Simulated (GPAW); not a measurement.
# Cost against accuracy in the optics of CdTe

How far do the settings move the optical read-outs of CdTe? The cell comes from an older database entry, whose edges can differ from later determinations, mostly by under a per cent.

Program: GPAW 26.7.0. Level of theory: DFT, PBE, plane-wave PAW (GPAW data sets), scalar-relativistic, RPA, optical limit. Results are calculated unless marked as measured.

The database entry behind the starting cell differs from later determinations by our own check (an axis about 1.1 % short against later determinations), so it need not match the best structure at ambient conditions.

### 1. The starting structure

The structure is cubic, space group F-43m (No. 216). The conventional cell has a = 6.410 Å, b = 6.410 Å, c = 6.410 Å, α = 90.00°, β = 90.00°, γ = 90.00°. Te has 4 Cd at 2.78 Å nearest. Nearest to Cd lie 4 Te at 2.78 Å. Farther neighbours and most contacts between anions are not listed.

Coordinates:

```xyz
2
Lattice="0.0000 3.2050 3.2050 3.2050 0.0000 3.2050 3.2050 3.2050 0.0000" Properties=species:S:1:pos:R:3 pbc="T T T"
Te    4.8075    4.8075    4.8075
Cd    0.0000    0.0000    0.0000
```

### 2. Bands for the response

At the fixed density, many empty bands are solved on the mesh of the response, since the spectrum sums over them.

This step: DFT, PBE, plane-wave PAW (GPAW data sets), scalar-relativistic, bands at fixed density (GPAW 26.7.0).

The input, nscf.py:

```python
from ase.dft.bandgap import bandgap
from gpaw import GPAW, FermiDirac

calc = GPAW('gs.gpw').fixed_density(kpts={'size': (11, 11, 11), 'gamma': True}, nbands=52, convergence={'bands': 46},
                                    occupations=FermiDirac(0.001), txt='nscf.txt')
print('gap (eV)', bandgap(calc, output=None)[0])
print('direct gap (eV)', bandgap(calc, direct=True, output=None)[0])
print('top band over the Fermi level (eV)', min(calc.get_eigenvalues(kpt=k)[45] for k in range(len(calc.get_ibz_k_points()))) - calc.get_fermi_level())
calc.write('full.gpw', mode='all')
```

On the command line:

```bash
OMP_NUM_THREADS=1 python nscf.py
```

Numbers of over 12 decimals in the logs are rounded to 6 here.

What it wrote:

```text
Diagonalizing LCAO Hamiltonian
Converting LCAO to pw mode
convergence criteria:
- Maximum integral of absolute [eigenst]ate change: 4e-08 eV^2 / valence electron
maximum number of iterations: 150

SCF iterations
|iter     |      energy | eigst |  dens |
|iter:   1||             | +3.87 |       |
|iter:   2||             | +2.49 |       |
|iter:   3||             | +1.52 |       |
[...]
|iter:  13||             | -6.70 |       |
|iter:  14||             | -7.26 |       |
|iter:  15||             | -7.65c|       |
SCF steps: 15
  __  _  _
 | _ |_)|_||  |
 |__||  | ||/\| - 26.7.0

Versions:
  Python: 3.12.14
  ASE:    3.29.0
  Numpy:  2.5.5
  Scipy:  1.18.1
  Libxc:  7.0.0

Input parameters:
  mode=PW(ecut=550.0),
  convergence={'bands': 46},
  gpts=array([25, 25, 25]),
  kpts=MonkhorstPack(size=(11, 11, 11), gamma=True),
  maxiter=150,
  nbands=52,
  occupations=Occupations(name='fermi-dirac', width=0.001, fixmagmom=False),
  parallel={},
  xc=XC(name='PBE')

--- standard output ---
gap (eV) 0.871307
direct gap (eV) 0.871307
top band over the Fermi level (eV) 32.720576
```

It took 2.3 min on 1 thread of Arm Neoverse V1, shared host; peak memory 0.26 GiB.

Numbers from this step:

| Item | Value |
| --- | --- |
| gap on the k-mesh | 0.8713 eV |
| direct gap on the mesh | 0.8713 eV |

### 3. Dielectric function, RPA

Transitions between filled and empty bands, summed over the zone, give the optical response, so mesh, band count and broadening shape it.

The induced potential is part of this response.

This step: DFT, PBE, plane-wave PAW (GPAW data sets), scalar-relativistic, RPA, optical limit (GPAW 26.7.0).

The input, df.py:

```python
from gpaw.response.df import DielectricFunction

df = DielectricFunction('full.gpw', frequencies={'type': 'nonlinear', 'domega0': 0.03, 'omega2': 8},
                        ecut=70,
                        eta=0.12,
                        nbands=46,
                        txt='df.txt')
for direction in ['x']:
    df.get_dielectric_function(xc='RPA', direction=direction, filename=f'df_{direction}.csv')
```

On the command line:

```bash
OMP_NUM_THREADS=1 python df.py
```

What it wrote:

```text
Using integrator: PointIntegrator
NonLinearFrequencyDescriptor(from 0.000 to 47.253 eV, 458 points)
Nonperiodic BCs:  [False False False]
Using integrator: PointIntegrator
NonLinearFrequencyDescriptor(from 0.000 to 47.253 eV, 458 points)
Nonperiodic BCs:  [False False False]

Calculating chi0 body with:
    Ground state adapter containing:
    Number of spins: 1
    Number of kpoints: 1331
    Number of irreducible kpoints: 56
    Number of completely occupied states: 9
    Number of partially occupied states: 9

    Linear response parametrization:
    q_c: [0.0, 0.0, 0.0]
[...]
Calculating chi0 optical extensions with:
    Ground state adapter containing:
    Number of spins: 1
    Number of kpoints: 1331
    Number of irreducible kpoints: 56
    Number of completely occupied states: 9
    Number of partially occupied states: 9

    Linear response parametrization:
    Number of frequency points: 458
    Planewave cutoff: 70.0
    Number of bands: 46
    Number of planewaves: 89
    Broadening (eta): 0.12
Integrating chi0 head and wings.

Symmetries of q_c:
    Direct symmetries (Uq -> q): 24
    Indirect symmetries (TUq -> q): 24
In total 48 allowed symmetries.

56 groups of equivalent kpoints. 95.792637% reduction.

Integral kind: spectral function wings
```

Run time: 16 s. Hardware: 1 thread; peak memory 0.4 GiB.

Numbers from this step:

| Item | Value |
| --- | --- |
| electronic dielectric constant ε∞, mean over x, y and z (by symmetry where fewer were run) | 8.175 |

The Im ε, E ∥ x has structure finer than the step of the table below, so its rows give means over 0.5 eV, whole bins alone (the curve runs from 0 to 14.0 eV). Peaks (eV: height): 2.66: 8.06, 3.22: 8.83, 4.61: 12.6, 5.08: 10.6, 6.33: 6.66.

Sum at mesh points, not converged in k; values under the direct gap are tails of Lorentzian lines. Im ε, E ∥ x against photon energy; means over each step:

```tsv
photon energy (eV)	Im ε, E ∥ x
0.5	0.360
1.0	1.27
1.5	1.89
2.0	2.49
2.5	5.25
3.0	6.56
3.5	6.43
4.0	6.90
4.5	10.6
5.0	9.71
5.5	5.41
6.0	6.09
6.5	5.52
7.0	3.71
7.5	3.13
8.0	2.32
8.5	1.86
9.0	1.52
9.5	1.24
10.0	1.26
10.5	0.932
11.0	0.932
11.5	0.901
12.0	0.783
12.5	0.650
13.0	0.704
13.5	0.703
```

### 4. Scissors of 0.25 eV

The gap is opened by hand; the transitions move up and the static response falls.

df.py: that of step 3 with these lines changed.

```diff
@@ -6,2 +6,3 @@
                         nbands=46,
+                        eshift=0.25,
                         txt='df.txt')
```

On the command line:

```bash
OMP_NUM_THREADS=1 python df.py
```

What it wrote:

```text
Using integrator: PointIntegrator
NonLinearFrequencyDescriptor(from 0.000 to 47.253 eV, 458 points)
Nonperiodic BCs:  [False False False]
Using integrator: PointIntegrator
NonLinearFrequencyDescriptor(from 0.000 to 47.253 eV, 458 points)
Nonperiodic BCs:  [False False False]

Calculating chi0 body with:
    Ground state adapter containing:
    Number of spins: 1
    Number of kpoints: 1331
    Number of irreducible kpoints: 56
    Number of completely occupied states: 9
    Number of partially occupied states: 9

    Linear response parametrization:
    q_c: [0.0, 0.0, 0.0]
[...]
Calculating chi0 optical extensions with:
    Ground state adapter containing:
    Number of spins: 1
    Number of kpoints: 1331
    Number of irreducible kpoints: 56
    Number of completely occupied states: 9
    Number of partially occupied states: 9

    Linear response parametrization:
    Number of frequency points: 458
    Planewave cutoff: 70.0
    Number of bands: 46
    Number of planewaves: 89
    Broadening (eta): 0.12
Integrating chi0 head and wings.

Symmetries of q_c:
    Direct symmetries (Uq -> q): 24
    Indirect symmetries (TUq -> q): 24
In total 48 allowed symmetries.

56 groups of equivalent kpoints. 95.792637% reduction.

Integral kind: spectral function wings
```

Run time: 16 s. Hardware: 1 thread; peak memory 0.4 GiB.

Numbers from this step:

* electronic dielectric constant ε∞, mean over x, y and z (by symmetry where fewer were run): 7.654

The Im ε has structure finer than the step of the table below, so its rows give means over 0.5 eV, whole bins alone (the curve runs from 0 to 14.0 eV). Peaks (eV: height): base run 2.66: 8.06, 3.22: 8.83, 4.61: 12.6, 5.08: 10.6, 6.33: 6.66; scissors of 0.25 eV 2.90: 8.03, 3.47: 8.83, 4.84: 12.7, 5.32: 10.7, 6.55: 6.68.

The runs together. Im ε against photon energy; means over each step:

```tsv
photon energy (eV)	base run	scissors of 0.25 eV
0.5	0.360	0.136
1.0	1.27	1.16
1.5	1.89	1.05
2.0	2.49	2.22
2.5	5.25	3.33
3.0	6.56	6.28
3.5	6.43	7.22
4.0	6.90	6.35
4.5	10.6	8.08
5.0	9.71	11.0
5.5	5.41	7.67
6.0	6.09	5.68
6.5	5.52	6.16
7.0	3.71	4.31
7.5	3.13	3.56
8.0	2.32	2.58
8.5	1.86	2.12
9.0	1.52	1.69
9.5	1.24	1.36
10.0	1.26	1.30
10.5	0.932	1.04
11.0	0.932	0.923
11.5	0.901	0.909
12.0	0.783	0.888
12.5	0.650	0.705
13.0	0.704	0.660
13.5	0.703	0.726
```

ε∞ goes from 8.17 to 7.65, at about the same cost with the bands' step included (this step alone took 16 s, against 16 s).

### 5. Scissors of 0.5 eV

df.py: that of step 4 with these lines changed.

```diff
@@ -6,3 +6,3 @@
                         nbands=46,
-                        eshift=0.25,
+                        eshift=0.5,
                         txt='df.txt')
```

On the command line:

```bash
OMP_NUM_THREADS=1 python df.py
```

What it wrote:

```text
Using integrator: PointIntegrator
NonLinearFrequencyDescriptor(from 0.000 to 47.253 eV, 458 points)
Nonperiodic BCs:  [False False False]
Using integrator: PointIntegrator
NonLinearFrequencyDescriptor(from 0.000 to 47.253 eV, 458 points)
Nonperiodic BCs:  [False False False]

Calculating chi0 body with:
    Ground state adapter containing:
    Number of spins: 1
    Number of kpoints: 1331
    Number of irreducible kpoints: 56
    Number of completely occupied states: 9
    Number of partially occupied states: 9

    Linear response parametrization:
    q_c: [0.0, 0.0, 0.0]
[...]
Calculating chi0 optical extensions with:
    Ground state adapter containing:
    Number of spins: 1
    Number of kpoints: 1331
    Number of irreducible kpoints: 56
    Number of completely occupied states: 9
    Number of partially occupied states: 9

    Linear response parametrization:
    Number of frequency points: 458
    Planewave cutoff: 70.0
    Number of bands: 46
    Number of planewaves: 89
    Broadening (eta): 0.12
Integrating chi0 head and wings.

Symmetries of q_c:
    Direct symmetries (Uq -> q): 24
    Indirect symmetries (TUq -> q): 24
In total 48 allowed symmetries.

56 groups of equivalent kpoints. 95.792637% reduction.

Integral kind: spectral function wings
```

Wall time 16 s (1 thread); peak memory 0.4 GiB.

Read-outs, printed or worked out from the files:

| Item | Value |
| --- | --- |
| electronic dielectric constant ε∞, mean over x, y and z (by symmetry where fewer were run) | 7.231 |
| main peak of Im epsilon, first axis | 5.096 eV |

The Im ε has structure finer than the step of the table below, so its rows give means over 0.5 eV, whole bins alone (the curve runs from 0 to 14.0 eV). Peaks (eV: height): base run 2.66: 8.06, 3.22: 8.83, 4.61: 12.6, 5.08: 10.6, 6.33: 6.66; scissors of 0.5 eV 3.18: 8.07, 3.72: 8.86, 5.08: 12.7, 5.56: 10.8, 6.82: 6.72.

The runs together. The Im ε by photon energy; means over each step:

```tsv
photon energy (eV)	base run	scissors of 0.5 eV
0.5	0.360	0.0793
1.0	1.27	0.402
1.5	1.89	1.29
2.0	2.49	1.91
2.5	5.25	2.51
3.0	6.56	5.27
3.5	6.43	6.58
4.0	6.90	6.45
4.5	10.6	6.93
5.0	9.71	10.6
5.5	5.41	9.76
6.0	6.09	5.44
6.5	5.52	6.11
7.0	3.71	5.56
7.5	3.13	3.74
8.0	2.32	3.15
8.5	1.86	2.35
9.0	1.52	1.87
9.5	1.24	1.53
10.0	1.26	1.25
10.5	0.932	1.27
11.0	0.932	0.942
11.5	0.901	0.941
12.0	0.783	0.911
12.5	0.650	0.792
13.0	0.704	0.657
13.5	0.703	0.710
```

ε∞ goes from 8.17 to 7.23, at about the same cost with the bands' step included (this step alone took 16 s, against 16 s).

### 6. Scissors of 0.75 eV

A scissors shift moves all empty bands up rigidly, as a cheap stand-in for the quasiparticle correction.

df.py: that of step 5 with these lines changed.

```diff
@@ -6,3 +6,3 @@
                         nbands=46,
-                        eshift=0.5,
+                        eshift=0.75,
                         txt='df.txt')
```

On the command line:

```bash
OMP_NUM_THREADS=1 python df.py
```

What it wrote:

```text
Using integrator: PointIntegrator
NonLinearFrequencyDescriptor(from 0.000 to 47.253 eV, 458 points)
Nonperiodic BCs:  [False False False]
Using integrator: PointIntegrator
NonLinearFrequencyDescriptor(from 0.000 to 47.253 eV, 458 points)
Nonperiodic BCs:  [False False False]

Calculating chi0 body with:
    Ground state adapter containing:
    Number of spins: 1
    Number of kpoints: 1331
    Number of irreducible kpoints: 56
    Number of completely occupied states: 9
    Number of partially occupied states: 9

    Linear response parametrization:
    q_c: [0.0, 0.0, 0.0]
[...]
Calculating chi0 optical extensions with:
    Ground state adapter containing:
    Number of spins: 1
    Number of kpoints: 1331
    Number of irreducible kpoints: 56
    Number of completely occupied states: 9
    Number of partially occupied states: 9

    Linear response parametrization:
    Number of frequency points: 458
    Planewave cutoff: 70.0
    Number of bands: 46
    Number of planewaves: 89
    Broadening (eta): 0.12
Integrating chi0 head and wings.

Symmetries of q_c:
    Direct symmetries (Uq -> q): 24
    Indirect symmetries (TUq -> q): 24
In total 48 allowed symmetries.

56 groups of equivalent kpoints. 95.792637% reduction.

Integral kind: spectral function wings
```

The job ended after 16 s (1 thread; peak memory 0.4 GiB).

Read-outs, printed or worked out from the files:

```
electronic dielectric constant ε∞, mean over x, y and z (by symmetry where fewer were run) : 6.875
main peak of Im epsilon, first axis                                                        : 5.347 eV
```

The Im ε has structure finer than the step of the table below, so its rows give means over 0.25 eV, whole bins alone (the curve runs from 0 to 14.0 eV). Peaks (eV: height): base run 2.663: 8.06, 3.220: 8.83, 4.607: 12.6, 5.077: 10.6, 6.334: 6.66; scissors of 0.75 eV 2.318: 3.14, 3.426: 8.08, 3.980: 8.90, 5.367: 12.7, 5.816: 10.8, 7.097: 6.69.

The runs together. Table of Im ε by photon energy; means over each step:

```tsv
photon energy (eV)	base run	scissors of 0.75 eV
0.25	0.0910	0.0249
0.50	0.280	0.0534
0.75	1.24	0.0916
1.00	1.32	0.157
1.25	0.784	0.331
1.50	2.26	1.29
1.75	1.90	1.35
2.00	2.55	0.812
2.25	3.26	2.28
2.50	5.03	1.93
2.75	6.71	2.57
3.00	6.03	3.29
3.25	8.10	5.07
3.50	5.92	6.73
3.75	6.22	6.07
4.00	7.03	8.13
4.25	7.54	5.96
4.50	11.2	6.26
4.75	11.0	7.08
5.00	10.0	7.57
5.25	7.61	11.3
5.50	4.80	11.0
5.75	6.00	10.1
6.00	5.93	7.68
6.25	6.32	4.83
6.50	5.62	6.04
6.75	4.07	5.97
7.00	3.74	6.37
7.25	3.55	5.68
7.50	3.26	4.12
7.75	2.38	3.78
8.00	2.39	3.59
8.25	2.11	3.30
8.50	1.85	2.42
8.75	1.66	2.43
9.00	1.53	2.14
9.25	1.35	1.88
9.50	1.20	1.69
9.75	1.31	1.56
10.00	1.29	1.37
10.25	1.02	1.22
10.50	0.921	1.33
10.75	0.905	1.31
11.00	0.951	1.03
11.25	0.896	0.938
11.50	0.891	0.920
11.75	0.912	0.966
12.00	0.776	0.910
12.25	0.693	0.904
12.50	0.645	0.928
12.75	0.650	0.787
13.00	0.711	0.706
13.25	0.722	0.655
13.50	0.716	0.659
13.75	0.635	0.721
```

ε∞ goes from 8.17 to 6.88, at about the same cost with the bands' step included (this step alone took 16 s, against 16 s).

[end of part 1 of 2]

[Machine, clock and banner lines and Python warnings are left out of the logs.]

[Logs are printed without paths, hosts, clocks, repeated set-up lines and the standing remarks that a program may print on its own settings, such as how far it seeks lower states.]

[Hosts, paths, dates, database ids (printed as entryN), source tags and the programs' standing remarks are cut or masked in the printed files.]
